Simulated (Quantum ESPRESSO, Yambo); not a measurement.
SiC (Moissanite), treated twice.

The structure is hexagonal, space group P6_3mc (No. 186). The conventional cell has a = 3.081 Å, b = 3.081 Å, c = 15.125 Å, α = 90.00°, β = 90.00°, γ = 120.00°. Nearest to Si lie 4 C at 1.88 to 1.90 Å. Nearest to Si lie 4 C at 1.89 Å. C has 4 Si at 1.88 to 1.89 Å nearest. Nearest to C lie 4 Si at 1.89 Å. Nearest to C lie 4 Si at 1.89 to 1.90 Å. Farther neighbours are not listed.

```xyz
12
Lattice="3.0810 0.0000 0.0000 -1.5405 2.6682 0.0000 0.0000 0.0000 15.1248" Properties=species:S:1:pos:R:3 pbc="T T T"
Si    0.0000    0.0000    0.0000
Si    0.0000    0.0000    7.5624
Si    0.0000    1.7788    2.5168
Si    1.5405    0.8894   10.0792
Si    1.5405    0.8894    5.0350
Si    0.0000    1.7788   12.5974
C     0.0000    1.7788    0.6231
C     1.5405    0.8894    8.1855
C     1.5405    0.8894    3.1460
C     0.0000    1.7788   10.7084
C     0.0000    0.0000    5.6658
C     0.0000    0.0000   13.2282
```

The cell and positions come from the Crystallography Open Database and are kept as given unless a step says otherwise.

The first (Yambo, G0W0 on PBE, norm-conserving files, 6×6×1 mesh, 235 bands, screening to 136.1 eV, Godby-Needs plasmon pole) moved the gap on the mesh from 2.02 eV to 2.62 eV.

What gap does the second give (Yambo, one-shot COHSEX on PBE, norm-conserving files, 6×6×1 mesh, 235 bands, screening to 136.1 eV, static)?

3.43 eV, that is +0.81 eV from the first. The static limit lacks the factor Z and usually overshoots.

In the one-shot COHSEX run levels were corrected at 2 k points alone, so a gap called «on the mesh» is the least over those, and an edge elsewhere would be missed.

The 6×6×1 mesh is coarse for this cell, which bears on the long-range parts of exchange and screening.

Wall times in the study that this comes from, which may hold more runs than are used here (PBE, SiC, 12 atoms, cutoff 74 Ry), on shared hosts:

| program | run | k-mesh | bands | hardware | wall time |
| --- | --- | --- | --- | --- | --- |
| Quantum ESPRESSO's pw.x | SCF | 6×6×2 | – | 4 MPI ranks of Arm Neoverse V1 | 38 s |
| Quantum ESPRESSO's pw.x | states at fixed density | 6×6×1 | 542 | 4 MPI ranks of Arm Neoverse V1 | 3.2 min |

Each time is that of one step. Some steps read the files of earlier runs, which need not all be listed here.

[Paths, hosts, dates, memory and timing lines, banners, echoed tables and standing remarks are left out of the program output.]

[Logs are printed without paths, hosts, clocks, repeated set-up lines and the standing remarks that a program may print on its own settings, such as how far it seeks lower states.]

[Runs of the session that timed out or met a known fault of the program may be left out.]

[Hosts, paths, dates, database ids (printed as entryN), source tags and the programs' standing remarks are cut or masked in the printed files.]

[This study's Quantum ESPRESSO runs used version 7.5.]
